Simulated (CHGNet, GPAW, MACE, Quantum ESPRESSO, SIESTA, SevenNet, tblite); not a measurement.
**How far do other methods lie from plane waves? Pmmn (COD entry) TiNCl, displaced supercell (72 atoms)**

One geometry of Pmmn (COD entry) TiNCl, displaced supercell (72 atoms) is solved by several programs and methods. How far do their forces lie from a plane-wave PBE run?

Results are calculated, not measured.

### Step 1. The structure

The cell holds 72 atoms (24 Ti, 24 N and 24 Cl), with edges of 13.55, 12.28 and 7.80 Å. Recipe: Pmmn (COD entry) TiNCl (cell 3.258, 3.937, 7.803, 90, 90, 90), 4 x 3 x 1 conventional cells, biaxial (x, y) strain +4 %; every coordinate displaced by a Gaussian of 0.03 Å. Then every atom was moved at random, 0.05 Å r.m.s. a Cartesian component. The density is 2.99 g/cm³.

### Step 2. The reference input

Quantum ESPRESSO 7.5: Kohn-Sham DFT, PBE, SSSP efficiency 1.3.0 pseudopotentials, plane waves. Its input, pw.in:

```
&control
  calculation = 'scf'
  pseudo_dir = './pseudo'
  outdir = './tmp'
  disk_io = 'none'
  tprnfor = .true.
  tstress = .true.
/
&system
  ibrav = 0
  nat = 72
  ntyp = 3
  ecutwfc = 60
  ecutrho = 480
  nosym = .true.
  occupations = 'smearing'
  smearing = 'fd'
  degauss = 0.003675
/
&electrons
  conv_thr = 3.6e-07
  electron_maxstep = 100
  mixing_beta = 0.4
  mixing_mode = 'plain'
  diagonalization = 'david'
/
ATOMIC_SPECIES
Ti 47.867 Ti.upf
N 14.007 N.upf
Cl 35.450 Cl.upf
CELL_PARAMETERS angstrom
13.55328 0.00000 0.00000
0.00000 12.28344 0.00000
0.00000 0.00000 7.80300
ATOMIC_POSITIONS crystal
Ti 0.99500 0.16853 0.09541
Ti 0.12866 0.99889 0.89691
N 0.12544 0.15955 0.93986
N 0.00352 0.99799 0.04113
[... 66 atom lines left out ...]
Cl 0.86972 0.82187 0.33624
Cl 0.75192 0.65939 0.66660
K_POINTS gamma
```

```console
$ OMP_NUM_THREADS=1 pw.x -in pw.in > output.txt
```

Elapsed: 19 min, on 1 thread of Arm Neoverse V2, shared host; peak memory 4 GiB.

It converged with an r.m.s. force component of 0.83 eV/Å and a pressure of -5.8 GPa.

Its highest filled and lowest empty levels lie 0.64 eV apart on its k-points.

### Step 3. The other programs

- CHGNet: machine-learned potential, published weights.
- GPAW 26.7.0: PAW with atomic orbitals (LCAO), plane waves or a real-space grid of spacing h.
- MACE: machine-learned potential, published weights.
- Quantum ESPRESSO 7.5: plane waves; labels (QE) give functional, pseudopotential set and cutoffs of waves/density.
- SIESTA 5.4.2: numerical atomic orbitals, whose automatically made sets are far from complete, with PseudoDojo norm-conserving potentials that we converted to its format (checked against plane waves on the same files for H, C, O, Si, Ge and Ca alone); labels give functional, basis size, energy shift and mesh cutoff.
- SevenNet: machine-learned potential, published weights.
- tblite 0.8.0: extended tight binding, driven from Python.

All use the same cell and atoms, and the electronic-structure runs the same k-mesh.

### Step 4. Side by side

Differences are against the reference: forces as r.m.s. over components, share as that over the reference's r.m.s. force, slope as the fitted ratio of a run's forces to the reference's.

| run | Δ force, r.m.s. (meV/Å) | share (%) | slope | Δ pressure (GPa) | Δ gap (eV) | cores | CPU time | memory (GiB) |
| --- | --- | --- | --- | --- | --- | --- | --- | --- |
| reference | - | - | - | - | - | 1 | 19 min | 4.0 |
| CHGNet r2SCAN potential | 432 | 51.9 | 0.515 | 0.0048 | - | 1 | - | - |
| GPAW PBE, LCAO dzp, h 0.18 Å | 115 | 13.9 | 0.999 | - | -0.051 | 1 | - | - |
| GPAW PBE, LCAO szp(dzp), h 0.18 Å (coarse) | 140 | 16.9 | 1.021 | - | -0.141 | 1 | - | - |
| MACE MPA-0 medium potential | 175 | 21.0 | 0.831 | 0.713 | - | 1 | - | - |
| QE PBE, sssp-1.3.0-efficiency, 35/280 Ry (coarse) | 4.91 | 0.59 | 0.999 | -0.771 | -0.002 | 2 | 10 min | 1.9 |
| SIESTA PBE, DZ, shift 0.01 Ry, mesh 500 Ry (coarse) | 162 | 19.4 | 1.123 | -2.60 | -0.116 | 2 | - | - |
| SIESTA PBE, DZP, shift 0.01 Ry, mesh 200 Ry | 56.5 | 6.78 | 0.987 | -1.04 | -0.120 | 2 | - | - |
| SIESTA PBE, DZP, shift 0.01 Ry, mesh 500 Ry | 55.9 | 6.72 | 0.986 | -1.05 | -0.120 | 2 | - | - |
| SevenNet l3i5 potential | 174 | 20.9 | 0.829 | 0.399 | - | 1 | - | - |
| tblite GFN1-xTB | 428 | 51.4 | 0.571 | -4.59 | - | 1 | - | - |

Rows marked coarse were listed beforehand as settings not expected to be converged; some can still land near the reference.

CPU time is summed over cores on shared hosts, so it is rough.

### Step 5. Findings

Forces lie from 0.59 % (QE PBE, sssp-1.3.0-efficiency, 35/280 Ry, coarse) to 52 % (CHGNet r2SCAN potential) of the reference's r.m.s. force of 0.83 eV/Å away from it. The PBE runs in local orbitals, coarse settings apart, differ by 6.7 % (SIESTA PBE, DZP, shift 0.01 Ry, mesh 500 Ry) to 14 % (GPAW PBE, LCAO dzp, h 0.18 Å); basis, grid and potentials can all enter. Tight binding differs by 51 % (tblite GFN1-xTB); it is another model, with fitted parameters of its own, and the xTB methods hold dispersion. Machine-learned potentials differ by 21 % (SevenNet l3i5 potential) to 52 % (CHGNet r2SCAN potential); they were trained on other programs' data, some at another functional. Among those trained on PBE data the slope goes as low as 0.83, which softening far from their training structures can give, though the reference's k-sampling is untested too.

Runs with settings chosen to be coarse differ by 0.59 % (QE PBE, sssp-1.3.0-efficiency, 35/280 Ry) to 19 % (SIESTA PBE, DZ, shift 0.01 Ry, mesh 500 Ry), their programs' other errors included. SIESTA PBE, DZ, shift 0.01 Ry, mesh 500 Ry stiffens the forces by a factor of 1.12 while following their directions (correlation 0.991); the slopes of the 3 SIESTA runs lie between 0.99 and 1.12. From SIESTA PBE, DZP, shift 0.01 Ry, mesh 200 Ry to the finer SIESTA PBE, DZP, shift 0.01 Ry, mesh 500 Ry the share goes from 6.78 to 6.72 %, so the grid isn't what parts these runs from the reference. Pressures at PBE, coarse settings apart, lie -1.05 to -1.04 GPa from the reference's. Gaps at PBE, coarse settings apart, lie -0.12 to -0.05 eV from the reference's, on k-points that hold the band edges only if these fold onto them.

Caveats: Periodic xTB results under one method name differ between programs and library versions. The reference's pressure holds the uncorrected Pulay stress of its 60 Ry basis, so small pressure differences may be the reference's own error. Machine-learned potentials mimic data converged in k, so the reference's own k-point error enters their differences. The reference's stress is far from hydrostatic: its diagonal is -7.7, -10.2, 0.4 GPa, compression counted positive. The runs have no spin polarisation, so moments on Ti can't form, and no Hubbard term. The electronic-structure runs sample only Γ, in a cell whose shortest periodic width is 8 Å. The reference's pressure of -5.8 GPa reflects the volume that the recipe set, positions that aren't this level's minimum and the coarse k-sampling. Where levels are smeared, the DFT runs use Fermi–Dirac occupations at 580 K (0.05 eV), and energies are free energies. The atoms were displaced at random, and shares hang on the size of the forces that this gives. The reference's cutoffs and mesh weren't converged further here.

[Logs are printed without paths, hosts, clocks, repeated set-up lines and the standing remarks that a program may print on its own settings, such as how far it seeks lower states.]

[Hosts, paths, dates, database ids (printed as entryN), source tags and the programs' standing remarks are cut or masked in the printed files.]

[Cells were taken only where this reference lay near another plane-wave run.]
